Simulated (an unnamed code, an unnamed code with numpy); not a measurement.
# HfO2: deformation potentials from strained cells

Wanted: volume and shear deformation potentials of HfO2, with elastic constants from the same runs. The cell was relaxed beforehand at this level; its volume lies 0.9 % over that of the starting entry.

Method: DFT PBEsol, scalar-relativistic, plane waves, PAW; PAW set soft_1, in the unnamed code.

Report form: the programs' logs are mostly left out.

**1. Starting point**

The structure is tetragonal, space group P4_2/mnm (No. 136). Conventional cell: a = 4.831 Å, b = 4.831 Å, c = 3.210 Å, α = 90.00°, β = 90.00°, γ = 90.00°. Nearest to Hf lie 6 O at 2.08 to 2.09 Å. Nearest to O lie 3 Hf at 2.08 to 2.09 Å. Farther neighbours and most contacts between anions are not listed.

**2. Tight relaxation**

The runs that follow take small differences, which need a base closer to rest than an ordinary relaxation gives.

The input, input.yaml:

```yaml
crystal:
  lattice:
    - [4.8306546214, 0.0, 0.0]
    - [0.0, 4.8306546214, 0.0]
    - [0.0, 0.0, 3.210206956]
  atoms:
    - { symbol: Hf, position: [0.0, 0.0, 0.0] }
    - { symbol: Hf, position: [0.5, 0.5, 0.5] }
    - { symbol: O, position: [0.1949803111, 0.8050196889, 0.5] }
    - { symbol: O, position: [0.3050196889, 0.3050196889, 0.0] }
    - { symbol: O, position: [0.6949803111, 0.6949803111, 0.0] }
    - { symbol: O, position: [0.8050196889, 0.1949803111, 0.5] }
kpoints:
  mp_grid: { grid: [4, 4, 6] }
hamiltonian:
  xc: pbesol
  pseudopotentials: { kind: paw, paw: { folder: soft_1 }, xc_functional: pbe }
scf:
  occupations: { method: fixed }
output:
  forces: true
  stress: true
  eigenvalues: true
basis:
  ecutwfc: 600.0
relax:
  adjacent_minimum: "off"
  f_tol: 0.001
  max_steps: 60
  cell: { stress_tol: 0.01 }
```

Launch:

```console
$ dft run input.yaml --threads 4 --pin off --max-ram 16384MiB --backend cpu --events-out ev --progress --plain --runs-dir out
```

Wall time 14 s (4 threads of Arm Neoverse N1, shared host); peak memory 0.51 GiB.

Little changed from the start: no atom moved by 0.005 Å and no cell edge by 0.1 %.

A gap read on the k-mesh alone can miss the band edges.

This step gave:

```yaml
free_energy: -33451.8043 eV
pressure: 0.001457 GPa
energy_per_atom: -5575.3007 eV
volume_per_atom: 12.49 Å³/atom
vbm_k: 0, 0, 0
cbm_k: 0, 0, 0
gap_on_the_ground_state_mesh: 3.894 eV
direct_gap_on_the_ground_state_mesh: 3.894 eV
```

**3. Effective masses**

Central differences along 13 directions give the curvature at each extremum. Two step lengths are used, which the caption names.

The input, input.yaml:

```yaml
crystal:
  lattice:
    - [4.8309001334, 0.0, 0.0]
    - [0.0, 4.8309001334, 0.0]
    - [0.0, 0.0, 3.2100914206]
  atoms:
    - { symbol: Hf, position: [0.0, 0.0, 0.0] }
    - { symbol: Hf, position: [0.5, 0.5, 0.5] }
    - { symbol: O, position: [0.194963545, 0.805036455, 0.5] }
    - { symbol: O, position: [0.305036455, 0.305036455, 0.0] }
    - { symbol: O, position: [0.694963545, 0.694963545, 0.0] }
    - { symbol: O, position: [0.805036455, 0.194963545, 0.5] }
kpoints:
  mp_grid: { grid: [4, 4, 6] }
hamiltonian:
  xc: pbesol
  pseudopotentials: { kind: paw, paw: { folder: soft_1 }, xc_functional: pbe }
scf:
  occupations: { method: gaussian, width: 0.01 }
  n_extra_bands: 12
output:
  eigenvalues: true
  eigenstates:
    kpoints:
      - [0.0, 0.0, 0.0]
      - [0.006150893, 0.0, 0.0]
      - [0.0, 0.006150893, 0.0]
      - [0.0, 0.0, 0.004087215]
      - [0.004349338, 0.004349338, 0.0]
      - [0.004349338, -0.004349338, 0.0]
      - [0.004349338, 0.0, 0.002890098]
      - [0.004349338, 0.0, -0.002890098]
      [... 257 more points cut here ...]
basis:
  ecutwfc: 600.0
checkpoint:
  read: start.run
  write: ck
  compress: false
  write_wavefunctions: false
  write_every: 100000
```

The job ended after 27 s (4 threads; peak memory 0.96 GiB).

This step gave:

| Quantity | Value |
| --- | --- |
| gap | 3.894 eV |
| least direct gap at the extrema | 3.894 eV |

Principal masses from central differences at 0.008 and 0.03 1/Å; none where several bands meet, where no mass tensor could be fitted or where the gap at the point is too small for a parabola. Band extrema:

```tsv
band	point	k1	k2	k3	valleys in the zone	degeneracy	E - E_VBM (eV)	direct gap there (eV)	m1 (m_e)	m2 (m_e)	m3 (m_e)	DOS mass of one valley (m_e)	conductivity mass (m_e)	non-parabolicity (1/eV)
conduction	Γ	0	0	0	1	1	3.894	3.894	0.602	0.794	0.794	0.724	0.718	-
conduction	R	0	-0.5	-0.5	2	2	4.125	4.991	-	-	-	-	-	-
conduction	M	-0.5	-0.5	0	1	2	4.159	4.898	-	-	-	-	-	-
valence	Γ	0	0	0	1	1	0	3.894	1.98	1.98	2.4	2.11	2.1	-
valence	A	-0.5	-0.5	-0.5	1	2	-0.4688	5.556	-	-	-	-	-	-
```

The refined gap is 3.894 eV, within a few meV of the value on the ground-state mesh. Spin–orbit coupling is left out, and with these heavy atoms it can move the edges and change the masses.

**4. Strained cell: uniform, +0.5 %**

Uniform scaling of the cell gives the volume potentials and the stiffness against it.

The cell differs from the one that the last finished run ended in (a 4.831 → 4.855 Å, b 4.831 → 4.855 Å, c 3.210 → 3.226 Å).

The input, input.yaml:

```yaml
crystal:
  lattice:
    - [4.8550546341, 0.0, 0.0]
    - [0.0, 4.8550546341, 0.0]
    - [0.0, 0.0, 3.2261418777]
  atoms:
    - { symbol: Hf, position: [0.0, 0.0, 0.0] }
    - { symbol: Hf, position: [0.5, 0.5, 0.5] }
    - { symbol: O, position: [0.194963545, 0.805036455, 0.5] }
    - { symbol: O, position: [0.305036455, 0.305036455, 0.0] }
    - { symbol: O, position: [0.694963545, 0.694963545, 0.0] }
    - { symbol: O, position: [0.805036455, 0.194963545, 0.5] }
kpoints:
  mp_grid: { grid: [4, 4, 6] }
hamiltonian:
  xc: pbesol
  pseudopotentials: { kind: paw, paw: { folder: soft_1 }, xc_functional: pbe }
scf:
  occupations: { method: gaussian, width: 0.01 }
  n_extra_bands: 9
output:
  forces: true
  stress: true
  eigenvalues: true
  eigenstates:
    kpoints:
      - [0.0, 0.0, 0.0]
      - [0.0, 0.5, 0.5]
      - [0.5, 0.0, 0.5]
      - [0.5, 0.5, 0.0]
      - [0.0, 0.0, 0.0]
  write_potential: true
  volumetric_format: npy
basis:
  ecutwfc: 600.0
relax:
  adjacent_minimum: "off"
  f_tol: 0.002
  max_steps: 30
```

Elapsed: 13 s, on 4 threads; peak memory 0.52 GiB; 50 s of CPU time.

Hardly anything moved in the relaxation; the energy changed by under 0.2 meV an atom.

From the run's Fermi level; bands 1 to 38 are filled. Levels at the listed points:

```tsv
k1	k2	k3	band 36 (eV)	band 37 (eV)	band 38 (eV)	band 39 (eV)	band 40 (eV)	band 41 (eV)
0	0	0	-2.327	-2.327	-1.928	1.928	2.103	3.2
0	0.5	0.5	-3.648	-2.782	-2.782	2.154	2.154	4.271
0.5	0	0.5	-3.648	-2.782	-2.782	2.154	2.154	4.271
0.5	0.5	0	-2.992	-2.678	-2.678	2.188	2.188	3.611
0	0	0	-2.327	-2.327	-1.928	1.928	2.103	3.2
```

The pressure is -3.25 GPa.

**5. Strained cell: uniform, -0.5 %**

The opposite sign, so that central differences cancel the even orders.

The cell differs from the one that the last finished run ended in (a 4.855 → 4.807 Å, b 4.855 → 4.807 Å, c 3.226 → 3.194 Å).

Edit input.yaml of step 4 so:

```diff
@@ -2,5 +2,5 @@
   lattice:
-    - [4.8550546341, 0.0, 0.0]
-    - [0.0, 4.8550546341, 0.0]
-    - [0.0, 0.0, 3.2261418777]
+    - [4.8067456327, 0.0, 0.0]
+    - [0.0, 4.8067456327, 0.0]
+    - [0.0, 0.0, 3.1940409635]
   atoms:
```

Run time: 13 s. Hardware: 4 threads; peak memory 0.51 GiB.

Hardly anything moved in the relaxation; the energy changed by under 0.2 meV an atom.

From the run's Fermi level; bands 1 to 38 are filled. Levels at the listed points:

```tsv
k1	k2	k3	band 36 (eV)	band 37 (eV)	band 38 (eV)	band 39 (eV)	band 40 (eV)	band 41 (eV)
0	0	0	-2.353	-2.353	-1.966	1.966	2.151	3.296
0	0.5	0.5	-3.672	-2.842	-2.842	2.202	2.202	4.438
0.5	0	0.5	-3.672	-2.842	-2.842	2.202	2.202	4.438
0.5	0.5	0	-3.015	-2.693	-2.693	2.235	2.235	3.734
0	0	0	-2.353	-2.353	-1.966	1.966	2.151	3.296
```

The pressure is 3.49 GPa.

**6. Strained cell: along x, +0.5 %**

A stretch along x gives the potentials and stresses for that axis.

The cell differs from the one that the last finished run ended in (a 4.807 → 4.855 Å, b 4.807 → 4.831 Å, c 3.194 → 3.210 Å).

Edit input.yaml of step 5 so:

```diff
@@ -2,5 +2,5 @@
   lattice:
-    - [4.8067456327, 0.0, 0.0]
-    - [0.0, 4.8067456327, 0.0]
-    - [0.0, 0.0, 3.1940409635]
+    - [4.8550546341, 0.0, 0.0]
+    - [0.0, 4.8309001334, 0.0]
+    - [0.0, 0.0, 3.2100914206]
   atoms:
```

Elapsed: 19 s, on 4 threads; peak memory 0.55 GiB; 73 s of CPU time.

No atom moved by 0.005 Å in the relaxation.

From the run's Fermi level; bands 1 to 38 are filled. Levels at the listed points:

```tsv
k1	k2	k3	band 36 (eV)	band 37 (eV)	band 38 (eV)	band 39 (eV)	band 40 (eV)	band 41 (eV)
0	0	0	-2.345	-2.33	-1.938	1.938	2.13	3.237
0	0.5	0.5	-3.651	-2.786	-2.786	2.187	2.187	4.36
0.5	0	0.5	-3.649	-2.813	-2.813	2.158	2.158	4.348
0.5	0.5	0	-2.99	-2.688	-2.688	2.2	2.2	3.666
0	0	0	-2.345	-2.33	-1.938	1.938	2.13	3.237
```

**7. Strained cell: along x, -0.5 %**

The same strain reversed: the difference of the two runs gives the linear term.

The cell differs from the one that the last finished run ended in (a 4.855 → 4.807 Å).

Edit input.yaml of step 6 so:

```diff
@@ -2,3 +2,3 @@
   lattice:
-    - [4.8550546341, 0.0, 0.0]
+    - [4.8067456327, 0.0, 0.0]
     - [0.0, 4.8309001334, 0.0]
```

It took 19 s on 4 threads; peak memory 0.55 GiB.

Hardly anything moved in the relaxation; the energy changed by under 0.2 meV an atom.

From the run's Fermi level; bands 1 to 38 are filled. Levels at the listed points:

```tsv
k1	k2	k3	band 36 (eV)	band 37 (eV)	band 38 (eV)	band 39 (eV)	band 40 (eV)	band 41 (eV)
0	0	0	-2.35	-2.337	-1.956	1.956	2.124	3.258
0	0.5	0.5	-3.67	-2.838	-2.838	2.17	2.17	4.348
0.5	0	0.5	-3.671	-2.811	-2.811	2.2	2.2	4.361
0.5	0.5	0	-3.018	-2.684	-2.684	2.224	2.224	3.68
0	0	0	-2.35	-2.337	-1.956	1.956	2.124	3.258
```

**8. Strained cell: along z, +0.5 %**

A stretch along z gives the potentials and stresses for that axis.

The cell differs from the one that the last finished run ended in (a 4.807 → 4.831 Å, c 3.210 → 3.226 Å).

Edit input.yaml of step 7 so:

```diff
@@ -2,5 +2,5 @@
   lattice:
-    - [4.8067456327, 0.0, 0.0]
+    - [4.8309001334, 0.0, 0.0]
     - [0.0, 4.8309001334, 0.0]
-    - [0.0, 0.0, 3.2100914206]
+    - [0.0, 0.0, 3.2261418777]
   atoms:
```

Run time: 13 s. Hardware: 4 threads; peak memory 0.51 GiB.

From the run's Fermi level; bands 1 to 38 are filled. Levels at the listed points:

```tsv
k1	k2	k3	band 36 (eV)	band 37 (eV)	band 38 (eV)	band 39 (eV)	band 40 (eV)	band 41 (eV)
0	0	0	-2.333	-2.333	-1.946	1.946	2.097	3.221
0	0.5	0.5	-3.668	-2.807	-2.807	2.167	2.167	4.271
0.5	0	0.5	-3.668	-2.807	-2.807	2.167	2.167	4.271
0.5	0.5	0	-3.02	-2.675	-2.675	2.212	2.212	3.626
0	0	0	-2.333	-2.333	-1.946	1.946	2.097	3.221
```

**9. Strained cell: along z, -0.5 %**

The cell differs from the one that the last finished run ended in (c 3.226 → 3.194 Å).

Edit input.yaml of step 8 so:

```diff
@@ -4,3 +4,3 @@
     - [0.0, 4.8309001334, 0.0]
-    - [0.0, 0.0, 3.2261418777]
+    - [0.0, 0.0, 3.1940409635]
   atoms:
```

Run time: 14 s. Hardware: 4 threads; peak memory 0.52 GiB; 52 s of CPU time.

From the run's Fermi level; bands 1 to 38 are filled. Levels at the listed points:

```tsv
k1	k2	k3	band 36 (eV)	band 37 (eV)	band 38 (eV)	band 39 (eV)	band 40 (eV)	band 41 (eV)
0	0	0	-2.347	-2.347	-1.947	1.947	2.156	3.275
0	0.5	0.5	-3.651	-2.817	-2.817	2.19	2.19	4.437
0.5	0	0.5	-3.651	-2.817	-2.817	2.19	2.19	4.437
0.5	0.5	0	-2.986	-2.696	-2.696	2.211	2.211	3.721
0	0	0	-2.347	-2.347	-1.947	1.947	2.156	3.275
```

**10. Deformation potentials**

Levels of different cells share no zero. Differences between bands need none; single edges are taken against the potential at the nuclei and a deep semicore band.

This step: DFT PBEsol, scalar-relativistic, plane waves, PAW; PAW set soft_1 (unnamed code with numpy post-processing).

This step gave:

```yaml
modulus_for_uniform_scaling_voigt: 224.9 GPa
conduction_volume_potential: 3.188 eV, from the deepest semicore band
valence_volume_potential: 5.769 eV, from the deepest semicore band
longitudinal_constants: 275, 275, 473 GPa, along x, y and z of the run's Cartesian frame, ions relaxed
effective_acoustic_potentials: 5.03, 6.24 eV, electrons and holes, as the scattering model takes them: the volume part, with a shear part where a uniaxial potential or b and d were obtained; below cubic symmetry the r.m.s. over the strain directions that were run, each counted once
bulk_modulus: 218.3 GPa
volume_deformation_potential_of_the_gap: -2.581 eV, dE_gap/dlnV
pressure_coefficient_of_the_gap: 13.9 meV/GPa
```

Central differences at +-0.005; hydro per unit volume strain; mean over a degenerate set; potential at the nuclei: smooth potential under a Gaussian of 0.2 Å, mean over atoms; neither reference gives absolute potentials. Deformation, by row:

```tsv
strain	band	point	kx (Å⁻¹)	ky (Å⁻¹)	kz (Å⁻¹)	dE/d(strain), from the electrostatic potential at the nuclei (eV)	the same from the deepest semicore band (eV)	lowest branch less the mean (eV)	highest branch less the mean (eV)
hydro	conduction	Γ	0	0	0	0.451	3.188	-	-
hydro	conduction	R	0	-0.65	-0.979	0.121	2.857	0	0
hydro	conduction	M	-0.65	-0.65	0	0.174	2.911	0	0
hydro	valence	Γ	0	0	0	3.032	5.769	-	-
xx	conduction	Γ	0	0	0	-1.016	1.289	-	-
xx	conduction	R	0	-0.65	-0.979	2.563	4.869	0	0
xx	conduction	R	-0.65	0	-0.979	-3.383	-1.077	0	0
xx	conduction	M	-0.65	-0.65	0	-1.546	0.759	0	0
xx	valence	Γ	0	0	0	2.728	5.034	-	-
zz	conduction	Γ	0	0	0	3.387	6.994	-	-
zz	conduction	R	0	-0.65	-0.979	1.181	4.787	0	0
zz	conduction	M	-0.65	-0.65	0	3.613	7.22	0	0
zz	valence	Γ	0	0	0	3.645	7.252	-	-
```

One per cent more volume, by uniform scaling, moves the gap of 3.89 eV by -26 meV.

**11. Outcome**

```yaml
modulus_for_uniform_scaling_voigt: 224.9 GPa
conduction_volume_potential: 3.188 eV, from the deepest semicore band
valence_volume_potential: 5.769 eV, from the deepest semicore band
longitudinal_constants: 275, 275, 473 GPa, along x, y and z of the run's Cartesian frame, ions relaxed
effective_acoustic_potentials: 5.03, 6.24 eV, electrons and holes, as the scattering model takes them: the volume part, with a shear part where a uniaxial potential or b and d were obtained; below cubic symmetry the r.m.s. over the strain directions that were run, each counted once
bulk_modulus: 218.3 GPa
volume_deformation_potential_of_the_gap: -2.581 eV, dE_gap/dlnV
pressure_coefficient_of_the_gap: 13.9 meV/GPa
```

The gap changes by -2.58 eV per unit of uniform volume strain, and by 14 meV per GPa of hydrostatic pressure. Uniform shrinking of the cell opens the gap. Pressure strains the axes unevenly, so the pressure coefficient follows from the strain along each axis and is not the volume potential over the bulk modulus. Differences between bands need no reference. Shifts of a single edge depend on the reference, and neither one used here is absolute. Spin–orbit coupling is left out, which can shift and split bands of the heavier elements. The PAW files were made for PBE, whichever functional acts on the valence electrons. Below cubic symmetry pressure strains the axes unequally, so the pressure coefficient is built from the potentials along the axes and differs from −a/B.

[Launcher and loader lines and one remark on files are left out of these logs.]

[Logs are printed without paths, hosts, clocks, repeated set-up lines and the standing remarks that a program may print on its own settings, such as how far it seeks lower states.]

[Hosts, paths, dates, database ids (printed as entryN), source tags and the programs' standing remarks are cut or masked in the printed files.]
